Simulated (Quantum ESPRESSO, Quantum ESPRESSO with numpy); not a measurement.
# What limits the mobility in PbS (Galena), part 2 of 2

Aim: how strongly do carriers in PbS (Galena) couple to the lattice, and what mobility can be expected?

Quantum ESPRESSO 7.5; DFT PBE, scalar-relativistic, plane waves, PseudoDojo norm-conserving pseudopotentials, table sr-pbe-0.4.1-standard.

So far. Step 5 (Zone-centre phonons and dielectric response): The ε∞ is isotropic, 19.48. Mean Born charge (rows field, columns displacement), before the sum rule: Pb1 4.19, S2 -4.18 e. Step 6 (dynmat.x): The highest mode in this list at Γ, 77.8 cm⁻¹, is mostly motion of S (87 % of the kinetic energy). The strongest infrared line lies at 78 cm⁻¹ (T_1u G_15 G_4- I).

The database entry behind the starting cell differs from later determinations by our own check (about 0.1 % short), so it need not match the best structure at ambient conditions.

### 8. Polaron and mobility models

The masses and dielectric data now enter closed formulas: Feynman's polaron for polar coupling, and, with the potentials and the stiffness, relaxation times for acoustic, polar and impurity scattering.

This step: DFT PBE, scalar-relativistic, plane waves, PseudoDojo norm-conserving pseudopotentials, table sr-pbe-0.4.1-standard (Quantum ESPRESSO with numpy post-processing).

Numbers from this step:

```yaml
electron_hydrogenic_level: 0.142 meV, effective-mass donor or acceptor, conductivity mass and static constant
electron_bohr_radius: 429 Å
hole_hydrogenic_level: 0.124 meV, effective-mass donor or acceptor, conductivity mass and static constant
hole_bohr_radius: 493 Å
froehlich_estimate_of_the_gap_shift: -18 meV, zero-point, weak-coupling estimate
wannier_exciton_binding: 2.43, 0.0662 meV, with eps_inf and with eps_static
```

Parabolic valleys; elastic rates added, polar scattering with in-scattering (Rode's ladder). Electrons at 300 K, model:

| n = N_ionised (cm^-3) | mobility (cm²/Vs) | \|S\| (uV/K) | conductivity (S/cm) | power factor (uW/cm K²) |
| --- | --- | --- | --- | --- |
| 1.00e15 | 701 | 954 | 0.112 | 0.102 |
| 1.00e16 | 700 | 755 | 1.12 | 0.64 |
| 1.00e17 | 698 | 558 | 11.2 | 3.48 |
| 1.00e18 | 688 | 364 | 110 | 14.6 |
| 1.00e19 | 708 | 187 | 1130 | 39.6 |
| 1.00e20 | 1070 | 56 | 17200 | 53.6 |

Parabolic valleys; elastic rates added, polar scattering with in-scattering (Rode's ladder). Holes at 300 K, model:

```
n = N_ionised (cm^-3)  mobility (cm²/Vs)  |S| (uV/K)  conductivity (S/cm)  power factor (uW/cm K²)
              1.00e15                878         937                0.141                    0.123
              1.00e16                878         738                 1.41                    0.767
              1.00e17                875         541                   14                      4.1
              1.00e18                861         348                  138                     16.7
              1.00e19                910         173                 1460                     43.8
              1.00e20               1480          50                23800                     58.5
```

Isotropic Froehlich model, one effective LO mode; binding, v, w, mass and radius near 0 K, while the mobility takes v and w at 300 K. Polarons, by row:

```
 carrier  Froehlich alpha  alpha hw (meV)  Feynman binding energy (meV)     v    w  model mass v²/w² (band masses)  radius (Å)  Hellwarth mobility at 300 K (cm²/Vs)
electron            0.393            9.31                           9.4  2.99  2.9                            1.06         136                                   625
    hole            0.366            8.69                          8.77  2.99  2.9                            1.06         151                                   771
```

300 K, model. Table of mobility by carriers; values in cm²/Vs:

```csv
carriers (cm^-3),"electron, mobility","hole, mobility"
1.0e15,701,878
1.0e16,700,878
1.0e17,698,875
1.0e18,688,861
1.0e19,708,910
1.0e20,1070,1480
```

Models at n = N_ionised = 1e16 cm^-3; no intervalley or optical deformation scattering. Electron mobility against temperature; values in cm²/Vs:

```
temperature (K)  Hellwarth polaron  acoustic  polar optical  impurity  total
            100               2570     1.5e5           6350     1.8e6   5970
            150               1280     80700           2110     2.9e6   2040
            200                906     52400           1210     4.1e6   1180
            300                625     28500            721     6.9e6    700
            400                506     18500            564     1.0e7    544
            500                438     13300            486     1.3e7    464
            700                359      8010            402     2.1e7    376
```

Models at n = N_ionised = 1e16 cm^-3; no intervalley or optical deformation scattering. The hole mobility by temperature; values in cm²/Vs:

```
temperature (K)  Hellwarth polaron  acoustic  polar optical  impurity  total
            100               3170     5.9e5           7810     1.9e6   7580
            150               1590     3.2e5           2590     3.2e6   2560
            200               1120     2.1e5           1490     4.5e6   1480
            300                771     1.1e5            886     7.5e6    878
            400                624     74000            694     1.1e7    686
            500                540     52900            598     1.4e7    589
            700                442     32000            494     2.2e7    483
```

Formulas: α = (e²/4πε₀ħ)(1/ε∞ − 1/ε₀)√(m/2ħω) with the density-of-states mass of one valley; Feynman's variational v and w at temperature (Ōsaka), with Hellwarth's mobility on the conductivity mass; acoustic rate ∝ D² kT g(E)/C; Brooks–Herring impurities; elastic rates added at each energy, and the polar term solved with its in-scattering on Rode's ladder of energies E ± ħω; hydrogenic level 13.6 eV · m/ε₀² on the conductivity mass.

The models took:

| Property | Result |
| --- | --- |
| masses from | DFT PBE, scalar-relativistic, plane waves, PseudoDojo norm-conserving pseudopotentials, table sr-pbe-0.4.1-standard  |
| coupling from | DFT PBE, scalar-relativistic, plane waves, PseudoDojo norm-conserving pseudopotentials, table sr-pbe-0.4.1-standard  |
| ε∞ | 19.48  |
| ε static | 117.9  |
| LO energy | 23.72 meV, effective (Hellwarth-Biaggio B) |
| longitudinal modulus | 113.4 GPa |
| potential reference | deepest semicore band  |
| electron DOS mass | 0.146 m_e, one valley and band |
| electron conductivity mass | 0.145 m_e |
| electron valleys or bands | 4  |
| electron deformation potential | 5.47 eV (0.5 at least) |
| hole DOS mass | 0.127 m_e, one valley and band |
| hole conductivity mass | 0.127 m_e |
| hole valleys or bands | 4  |
| hole deformation potential | 3.25 eV (0.5 at least) |

### 9. Summary of results

```yaml
electron_polaron: α = 0.393, binding 9.4 meV, Hellwarth mobility (polar modes) 625 cm²/Vs at 300 K
hole_polaron: α = 0.366, binding 8.77 meV, Hellwarth mobility (polar modes) 771 cm²/Vs at 300 K
electron_mobility_model_300_k_1e17_cm_minus3: 698 cm²/Vs
hole_mobility_model_300_k_1e17_cm_minus3: 875 cm²/Vs
electron_hydrogenic_level: 0.142 meV, effective-mass donor or acceptor, conductivity mass and static constant
electron_bohr_radius: 429 Å
hole_hydrogenic_level: 0.124 meV, effective-mass donor or acceptor, conductivity mass and static constant
hole_bohr_radius: 493 Å
froehlich_estimate_of_the_gap_shift: -18 meV, zero-point, weak-coupling estimate
wannier_exciton_binding: 2.43, 0.0662 meV, with eps_inf and with eps_static
```

In words: Both carriers couple weakly to the polar modes (α under 1), and a band picture holds. The continuum model cannot tell whether a carrier traps itself on a few atoms, as holes do in many halides and oxides. With so small a gap the lightly doped rows ignore the carriers excited across it. Two models stand side by side: the polaron model dresses the carrier and counts polar modes alone, while the relaxation-time model keeps the bare mass and adds acoustic and impurity scattering, so their mobilities need not agree. Hellwarth's formula also reads low where kT is well under the phonon energy, by about 3kT/2ħω. For electrons at 300 K and 1e16 cm⁻³ the polar optical scattering limits the model's mobility. For holes at 300 K and 1e16 cm⁻³ the polar optical scattering limits the model's mobility. These are closed-form models on parabolic, isotropic bands, good for trends. They leave out intervalley, optical deformation and piezoelectric scattering, so where polar coupling is weak the mobilities can be several times too high, for holes up to ten times. Semilocal functionals usually give gaps that are too small, and light masses that are too light along with them. Spin–orbit coupling is left out, which can shift and split bands of the heavier elements.

Wall times in the study that this comes from, which may hold more runs than are used here (PBE, PbS, 2 atoms, cutoff 62 Ry), on shared hosts:

| program | run | k-mesh | hardware | runs | wall time |
| --- | --- | --- | --- | --- | --- |
| Quantum ESPRESSO's pw.x | SCF | 10×10×10 | 4 MPI ranks of Arm Neoverse V2 | 1 | 8.3 s |
| Quantum ESPRESSO's pw.x | bands at fixed density | – | 4 MPI ranks of Arm Neoverse V2 | 1 | 14 s |
| Quantum ESPRESSO's ph.x | phonons by linear response | 10×10×10 | 4 MPI ranks of Arm Neoverse V2 | 1 | 2.4 min |
| Quantum ESPRESSO's dynmat.x | zone-centre modes, IR and Raman | 10×10×10 | 1 thread of Arm Neoverse V2 | 2 | 0.45 s each |

Each time is that of one step. Some steps read the files of earlier runs, which need not all be listed here.

[Launcher and loader lines and one remark on files are left out of these logs.]

[Logs are printed without paths, hosts, clocks, repeated set-up lines and the standing remarks that a program may print on its own settings, such as how far it seeks lower states.]

[Hosts, paths, dates, database ids (printed as entryN), source tags and the programs' standing remarks are cut or masked in the printed files.]
